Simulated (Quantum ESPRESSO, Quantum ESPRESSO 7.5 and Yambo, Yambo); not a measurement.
**CaF2 (Fluorite): G0W0 on several meshes in Yambo**

Aim: the GW shift of CaF2 (Fluorite) against the k mesh.

Main program and level: Quantum ESPRESSO 7.5 and Yambo 5.3.0; PBE and many-body steps on it, plane waves.

## Step 1: Set-up

The structure is cubic, space group Fm-3m (No. 225). The conventional cell has a = 5.462 Å, b = 5.462 Å, c = 5.462 Å, α = 90.00°, β = 90.00°, γ = 90.00°. Ca has 8 F at 2.37 Å nearest. F has 4 Ca at 2.37 Å nearest. Farther neighbours and most contacts between anions are not listed.

The cell and positions come from the Crystallography Open Database and are kept as given unless a step says otherwise.

## Step 2: Empty states on the mesh, 2×2×2 mesh, 133 bands

This step: Quantum ESPRESSO 7.5; DFT, PBE, plane waves, norm-conserving pseudopotentials.

The sums over transitions need many empty states on a uniform mesh; this step solves for them.

pw.in reads:

```
&control
  calculation = 'nscf'
  prefix = 'x'
  outdir = 'o'
  pseudo_dir = 'pseudo'
/
&system
  ibrav = 0
  nat = 3
  ntyp = 2
  ecutwfc = 72.0
  nbnd = 133
  force_symmorphic = .true.
/
&electrons
  conv_thr = 1e-9
  electron_maxstep = 80
  diago_full_acc = .true.
  diago_thr_init = 5e-6
/
ATOMIC_SPECIES
  Ca 40.078 Ca.upf
  F 18.998 F.upf
CELL_PARAMETERS angstrom
  0.0000000000 2.7310000000 2.7310000000
  2.7310000000 0.0000000000 2.7310000000
  2.7310000000 2.7310000000 -0.0000000000
ATOMIC_POSITIONS crystal
  Ca 0.0000000000 0.0000000000 0.0000000000
  F 0.2500000000 0.2500000000 0.2500000000
  F 0.7500000000 0.7500000000 0.7500000000
K_POINTS automatic
  2 2 2 0 0 0
```

On the command line:

```console
> OMP_NUM_THREADS=1 mpirun -n 4 pw.x -nk 4 -in pw.in > pw.out
```

Log:

```text
Program PWSCF v.7.5 starts

     This program is part of the open-source Quantum ESPRESSO suite
     for quantum simulation of materials; please cite
         "P. Giannozzi et al., J. Phys.:Condens. Matter 21 395502 (2009);
         "P. Giannozzi et al., J. Phys.:Condens. Matter 29 465901 (2017);
         "P. Giannozzi et al., J. Chem. Phys. 152 154105 (2020);
     in publications or presentations arising from this work. More details at

     Atomic positions and unit cell read from directory:
     o/x.save/

     Message from routine setup:
[...]
113.6307 113.6307 114.9643 114.9643 115.0814

          k =-0.7071 0.0000 0.0000 (  2874 PWs)   bands (ev):

[...]
75.6264  75.6264  76.0608  77.4152  78.1500  78.1500  78.7807  79.6779
     [... 5 further rows ...]
   110.1350 112.6489 112.6546 112.6546 113.2877 113.7888 113.7888 114.5934
   115.5194 116.4676 116.4676 118.6619 120.2619

     highest occupied, lowest unoccupied level (ev):     3.3957   10.7279

     XML data file, pseudopotentials, collected wavefunctions

=------------------------------------------------------------------------------=
   JOB DONE.
=------------------------------------------------------------------------------=
```

Run time: 4.2 s. Hardware: 4 MPI ranks of Arm Neoverse V1, shared host; peak memory 0.28 GiB; 16 s of CPU time.

Numbers from this step:

```
gap                                                           : 7.332 eV
k of the valence top                                          : 0, -0.5, -0.5
k of the conduction bottom                                    : 0, 0, 0
least direct gap                                              : 7.585 eV
k points computed                                             : 3
lowest point of the top converged band, above the valence top : 111.6858 eV
```

On this mesh the gap is 7.332 eV.

The density comes from a self-consistent run that is not shown.

## Step 3: Conversion and set-up

This step: Yambo 5.3.0; conversion and set-up on PBE, plane waves, norm-conserving pseudopotentials.

The states are converted to the many-body program's format and the q mesh is built.

On the command line:

```console
> (cd o/x.save; p2y > p2y.log; mv SAVE ../..); yambo > setup.log
```

Log:

```text
 Yambo, version 5.3.0

 [02] CORE Variables Setup
 =========================

  [02.01] Unit cells
  ==================

  Cell kind             :  FCC
  Atoms in the cell     :  Ca  F
  number of Ca atoms    :  1
  number of F  atoms    :  2

  List of atomic masses
  Mass of Ca    :  40.07800
  Mass of F     :  18.99800

  List of atomic coordinates    : [cc]
  Ca1       :  0.000000  0.000000  0.000000  order 1
  F1       :  2.580421  2.580421  2.580421  order 2
  F2       :  7.741263  7.741263  7.741263  order 3

  Alat factors          :  5.160842  5.160842  5.160842 [a.u.]
[...]
0.000000  0.000000  0.000000  0.000000  0.000000  0.000000  0.000000  0.000000

 [03] Transferred momenta grid and indexing
 ==========================================

 IBZ Q-points                                      :  3
 BZ  Q-points                                      :   8

 K/Q-points units:
 rlu = crystal or reduced units; cc = cartesian coordinates; iku = interal k-units

 Q [1]          [rlu]:  0.000000  0.000000  0.000000
 Q [2]          [rlu]: -0.91463E-17 -0.91463E-17 -0.50000
 Q [3]          [rlu]: -0.34296E-17 -0.50000     -0.50000

  [03.01] X indexes
  =================

   [03.01.01] Sigma indexes
   ========================

 [06] Game Over & Game summary
```

## Step 4: 2×2×2

G0W0 replaces the xc potential by the self-energy, built once from these orbitals. Only a window of levels is corrected, while the sums run over the empty bands that the input names.

This step: G0W0 on PBE, plane waves, norm-conserving pseudopotentials.

gw13.in reads:

```
HF_and_locXC
gw0
dyson
ppa
em1d
rim_cut
RandQpts= 1000000
RandGvec= 1 RL
EXXRLvcs= 72 Ry
VXCRLvcs= 288 Ry
Chimod= "HARTREE"
% BndsRnXp
 1 | 133 |
%
NGsBlkXp= 15.5 Ry
% LongDrXp
 1 | 1 | 1 |
%
% GbndRnge
 1 | 133 |
%
DysSolver= "n"
ExtendOut
PPAPntXp= 27.21138 eV
% QPkrange
 3 | 3 | 11 | 14 |
 1 | 1 | 11 | 14 |
%
```

On the command line:

```console
> OMP_NUM_THREADS=1 mpirun -n 4 yambo -F gw13.in -J gw13 -C gw13 > gw13.log
```

Log:

```text
 Yambo, version 5.3.0

 [02] CORE Variables Setup
 =========================

  [... cell, symmetries and grids as in the set-up ...]

  [02.05] Energies & Occupations
  ==============================

  [X] === General ===
  [X] Electronic Temperature                        :  0.000000  0.000000 [eV K]
  [X] Bosonic    Temperature                        :  0.000000  0.000000 [eV K]
  [X] Finite Temperature mode                       : no
  [X] El. density                                   :  0.58914E+24 [cm-3]
  [X] Fermi Level                                   :  3.395697 [eV]

  [X] === Gaps and Widths ===
  [X] Conduction Band Min                           :  7.332239 [eV]
  [X] Valence Band Max                              :  0.000000 [eV]
  [X] Filled Bands                                  :  12
  [X] Empty Bands                                   :   13  133
  [X] Direct Gap                                    :  7.584991 [eV]
  [X] Direct Gap localized at k                     :  1
  [X] Indirect Gap                                  :  7.332239 [eV]
  [X] Indirect Gap between kpts                     :  3  1
  [X] Last valence band width                       :  0.829785 [eV]
  [X] 1st conduction band width                     :  2.070350 [eV]

 [03] Transferred momenta grid and indexing
 ==========================================

 IBZ Q-points                                      :  3
 BZ  Q-points                                      :   8

 K/Q-points units:
 rlu = crystal or reduced units; cc = cartesian coordinates; iku = interal k-units

 Q [1]          [rlu]:  0.000000  0.000000  0.000000
 Q [2]          [rlu]: -0.91463E-17 -0.91463E-17 -0.50000
 Q [3]          [rlu]: -0.34296E-17 -0.50000     -0.50000

 [04] Coloumb potential Random Integration (RIM)
 ===============================================

  [04.01] RIM initialization
  ==========================

  * Diagonal components only detected *

  8 x (sBL volume)        :  0.902294 [a.u.]
  sBZ random points       :  1000000
  Points outside the sBZ  :   7996195
  RL volume               :  0.902294 [a.u.]
  Integrated volume       :  0.902723 [a.u.]

  [04.02] RIM integrals
  =====================

  Gamma point sphere radius             :  0.175280 [a.u.]
  Points outside the sphere             :   799659
  [Int_sBZ(q=0) 1/q^2]*(Vol_sBZ)^(-1/3) =:  7.764404
                                 should be <:  7.795600

  Summary of Coulomb integrals for non-metallic bands |Q|[au] RIM/Bare

  Q [1] 0.100000E-4 0.995998 * Q [2] 0.527181 1.064860
  Q [3] 0.608736 1.063764

 [05] Dipoles
 ============

  [05.01] Setup: observables and procedures
  =========================================

 [06] Dynamic Dielectric Matrix (PPA)
 ====================================

 [WR./gw13//ndb.pp]--------------------------------------------------------------
  Brillouin Zone Q/K grids (IBZ/BZ)                :   3   8   3   8
  RL vectors                                       :   3479 [WF]
  Coulomb cutoff potential                         : none
  Electronic Temperature                           :  0.000000 [K]
  Bosonic    Temperature                           :  0.000000 [K]
  PPA    diel. fun.  energies                      : Perdew, Burke & Ernzerhof(X)+Perdew, Burke & Ernzerhof(C)
  wavefunctions                                    : Perdew, Burke & Ernzerhof(X)+Perdew, Burke & Ernzerhof(C)
  Global Gauge                                     : length
  X matrix size                                    :   331
  X band range                                     :    1  133
  X e/h energy range                               : -1.000000 -1.000000 [eV]
  X Time ordering                                  : R
  X Hxc Kernel                                     : HARTREE
  X Drude frequency                                :  0.000000  0.000000
  X poles                                          :  100.0000 [o/o]
  RL vectors in the sum                            :   3479
  [r,Vnl] included                                 : yes
  Field direction                                  :  0.577350E-5  0.577350E-5  0.577350E-5
  BZ energy Double Grid                            : no
  BZ energy DbGd points                            : 0
  BZ Q point size factor                           : -1.000000
  X Optical Averaged directions                    : none

 [07] Local Exchange-Correlation + Non-Local Fock
 ================================================

 [VXC] Plane waves :  22659
 [EXS] Plane waves :  2837

 QP @ state[ 1 ] K range:  1  1
 QP @ state[ 1 ] b range:  11  14
 QP @ state[ 2 ] K range:  3  3
 QP @ state[ 2 ] b range:  11  14

 [xc] Functional : Perdew, Burke & Ernzerhof(X)+Perdew, Burke & Ernzerhof(C)
 [xc] LIBXC used to calculate xc functional
  PP Number of Atomic Species                      :  2
  NLCC RL compoments                               :  22659
  PP Number of Atomic Species                      :  2
  NLCC RL compoments                               :  22659

 [xc] E_xc :  -14.54122 [Ha]
      E_xc :  -29.08243 [Ry]

  Local XC kind (lXC) : Perdew, Burke & Ernzerhof(X)+Perdew, Burke & Ernzerhof(C)
  Non-Local XC kind (nlXC) : Hartree-Fock

  Corrections @ K [1] :  [eV]
 <11|nlXC|11> = -29.87155 -0.14414E-16 <11|lXC|11> = -22.74878 -0.37763E-15
 <12|nlXC|12> = -29.87155 -0.14545E-16 <12|lXC|12> = -22.74878  0.000000
 <13|nlXC|13> = -4.936455  0.77553E-18 <13|lXC|13> = -9.274322  0.37763E-15
 <14|nlXC|14> = -7.202872  0.26341E-17 <14|lXC|14> = -14.75728  0.56645E-15

  Corrections @ K [3] :  [eV]
 <11|nlXC|11> = -29.60436  0.92497E-17 <11|lXC|11> = -22.57756  0.000000
 <12|nlXC|12> = -30.26268 -0.18055E-16 <12|lXC|12> = -23.18761  0.56645E-15
 <13|nlXC|13> = -7.343116 -0.93532E-18 <13|lXC|13> = -13.30396 -0.23602E-16
 <14|nlXC|14> = -8.311746  0.32627E-17 <14|lXC|14> = -15.89703  0.000000

  [07.01] Hartree-Fock occupations report
  =======================================

  [Hartree-Fock] === General ===
  [Hartree-Fock] Electronic Temperature             :  0.000000  0.000000 [eV K]
  [Hartree-Fock] Bosonic    Temperature             :  0.000000  0.000000 [eV K]
  [Hartree-Fock] Finite Temperature mode            : no
  [Hartree-Fock] El. density                        :  0.58914E+24 [cm-3]
  [Hartree-Fock] Fermi Level                        :  3.395697 [eV]

  [Hartree-Fock] === Gaps and Widths ===
  [Hartree-Fock] Conduction Band Min                :  9.402588 [eV]
  [Hartree-Fock] Valence Band Max                   : -0.829785 [eV]
  [Hartree-Fock] Filled Bands                       :  12
  [Hartree-Fock] Empty Bands                        :   13  133
  [Hartree-Fock] Direct Gap                         :  10.23237 [eV]
  [Hartree-Fock] Direct Gap localized at k          :  2
  [Hartree-Fock] Indirect Gap                       :  10.23237 [eV]
  [Hartree-Fock] Indirect Gap between kpts          :  2  2
  [Hartree-Fock] Last valence band width            :  6.545735 [eV]
  [Hartree-Fock] 1st conduction band width          :  4.702918 [eV]

 [08] Dyson equation: Newton solver
 ==================================

  [08.01] G0W0 (W PPA)
  ====================

  [  GW  ] Bands range     :    1  133
  [GW/PPA] G damping       :  0.100000 [eV]

  QP @ state[ 1 ] K range:  1  1
  QP @ state[ 1 ] b range:  11  14
  QP @ state[ 2 ] K range:  3  3
  QP @ state[ 2 ] b range:  11  14

   Sc/G bands                                       :    1  133
   Sc/G damping                                     :  0.100000 ev
   Sc bands terminator                              : no
   Sx RL components                                 :  2837

   QP @ state[ 1 ] K range                          :  1  1
   QP @ state[ 1 ] b range                          :  11  14
   QP @ state[ 2 ] K range                          :  3  3
   QP @ state[ 2 ] b range                          :  11  14
   GF energies kind                                 : Perdew, Burke & Ernzerhof(X)+Perdew, Burke & Ernzerhof(C)
   GF WF`s kind                                     : Perdew, Burke & Ernzerhof(X)+Perdew, Burke & Ernzerhof(C)
   Xs energies kind                                 : Perdew, Burke & Ernzerhof(X)+Perdew, Burke & Ernzerhof(C)
   Xs WF`s kind                                     : Perdew, Burke & Ernzerhof(X)+Perdew, Burke & Ernzerhof(C)

 [11] Game Over & Game summary
```

This step gave:

```yaml
g0w0_gap_on_the_points_computed: 10.16 eV
starting_gap_on_the_mesh: 7.332 eV
k_of_the_valence_top: 0, -0.5, -0.5
k_of_the_conduction_bottom: 0, 0, 0
least_direct_g0w0_gap_on_the_computed_points: 10.49 eV
z_at_the_valence_top: 0.8173
z_at_the_conduction_bottom: 0.8900
```

The gap on the mesh goes from 7.33 eV to 10.16 eV, a correction of +2.82 eV.

## Step 5: Empty states on the mesh, 6×6×6 mesh, 133 bands

This step: Quantum ESPRESSO 7.5; DFT, PBE, plane waves, norm-conserving pseudopotentials.

Edit pw.in of step 2 so:

```diff
@@ -32,2 +32,2 @@
 K_POINTS automatic
-  2 2 2 0 0 0
+  6 6 6 0 0 0
```

On the command line:

```console
> OMP_NUM_THREADS=1 mpirun -n 4 pw.x -nk 4 -in pw.in > pw.out
```

Log:

```text
[banner, memory and clock lines left out]
Program PWSCF v.7.5 starts

     Atomic positions and unit cell read from directory:
     o/x.save/

     Message from routine setup:
     using ibrav=0 with symmetry is DISCOURAGED, use correct ibrav instead

     G-vector sticks info

     bravais-lattice index     =            0
     lattice parameter (alat)  =       7.2985  a.u.
     unit-cell volume          =     274.9107 (a.u.)^3
     number of atoms/cell      =            3
     number of atomic types    =            2
     number of electrons       =        24.00
[...]
[... 5 further rows ...]
[...]
112.7823 112.7823 113.3642 116.1034 117.0435

          k = 0.2357 0.2357-0.2357 (  2824 PWs)   bands (ev):

[...]
73.7421  75.6251  77.3438  77.3438  78.7429  78.7429  78.8901  78.8901
     [... 5 further rows ...]
   109.0010 109.0010 110.0783 110.8472 111.6984 111.6984 113.7270 114.1070
   114.1070 115.7824 115.7824 117.0522 117.2937

          k =-0.3536-0.3536 0.3536 (  2824 PWs)   bands (ev):

     [... further k-points ...]

     highest occupied, lowest unoccupied level (ev):     3.3957   10.7279

     XML data file, pseudopotentials, collected wavefunctions
```

Run time: 15 s. Hardware: 4 MPI ranks; peak memory 0.32 GiB; 59 s of CPU time.

This step gave:

* gap: 7.332 eV
* k of the valence top: 0, -0.5, -0.5
* k of the conduction bottom: 0, 0, 0
* least direct gap: 7.585 eV
* k points computed: 16
* lowest point of the top converged band, above the valence top: 111.6858 eV

On this mesh the gap is 7.332 eV.

(Part 1 of 2 ends here.)

[Paths, hosts, dates, memory and timing lines, banners, echoed tables and standing remarks are left out of the program output.]

[Logs are printed without paths, hosts, clocks, repeated set-up lines and the standing remarks that a program may print on its own settings, such as how far it seeks lower states.]

[Runs of the session that timed out or met a known fault of the program may be left out.]

[Hosts, paths, dates, database ids (printed as entryN), source tags and the programs' standing remarks are cut or masked in the printed files.]
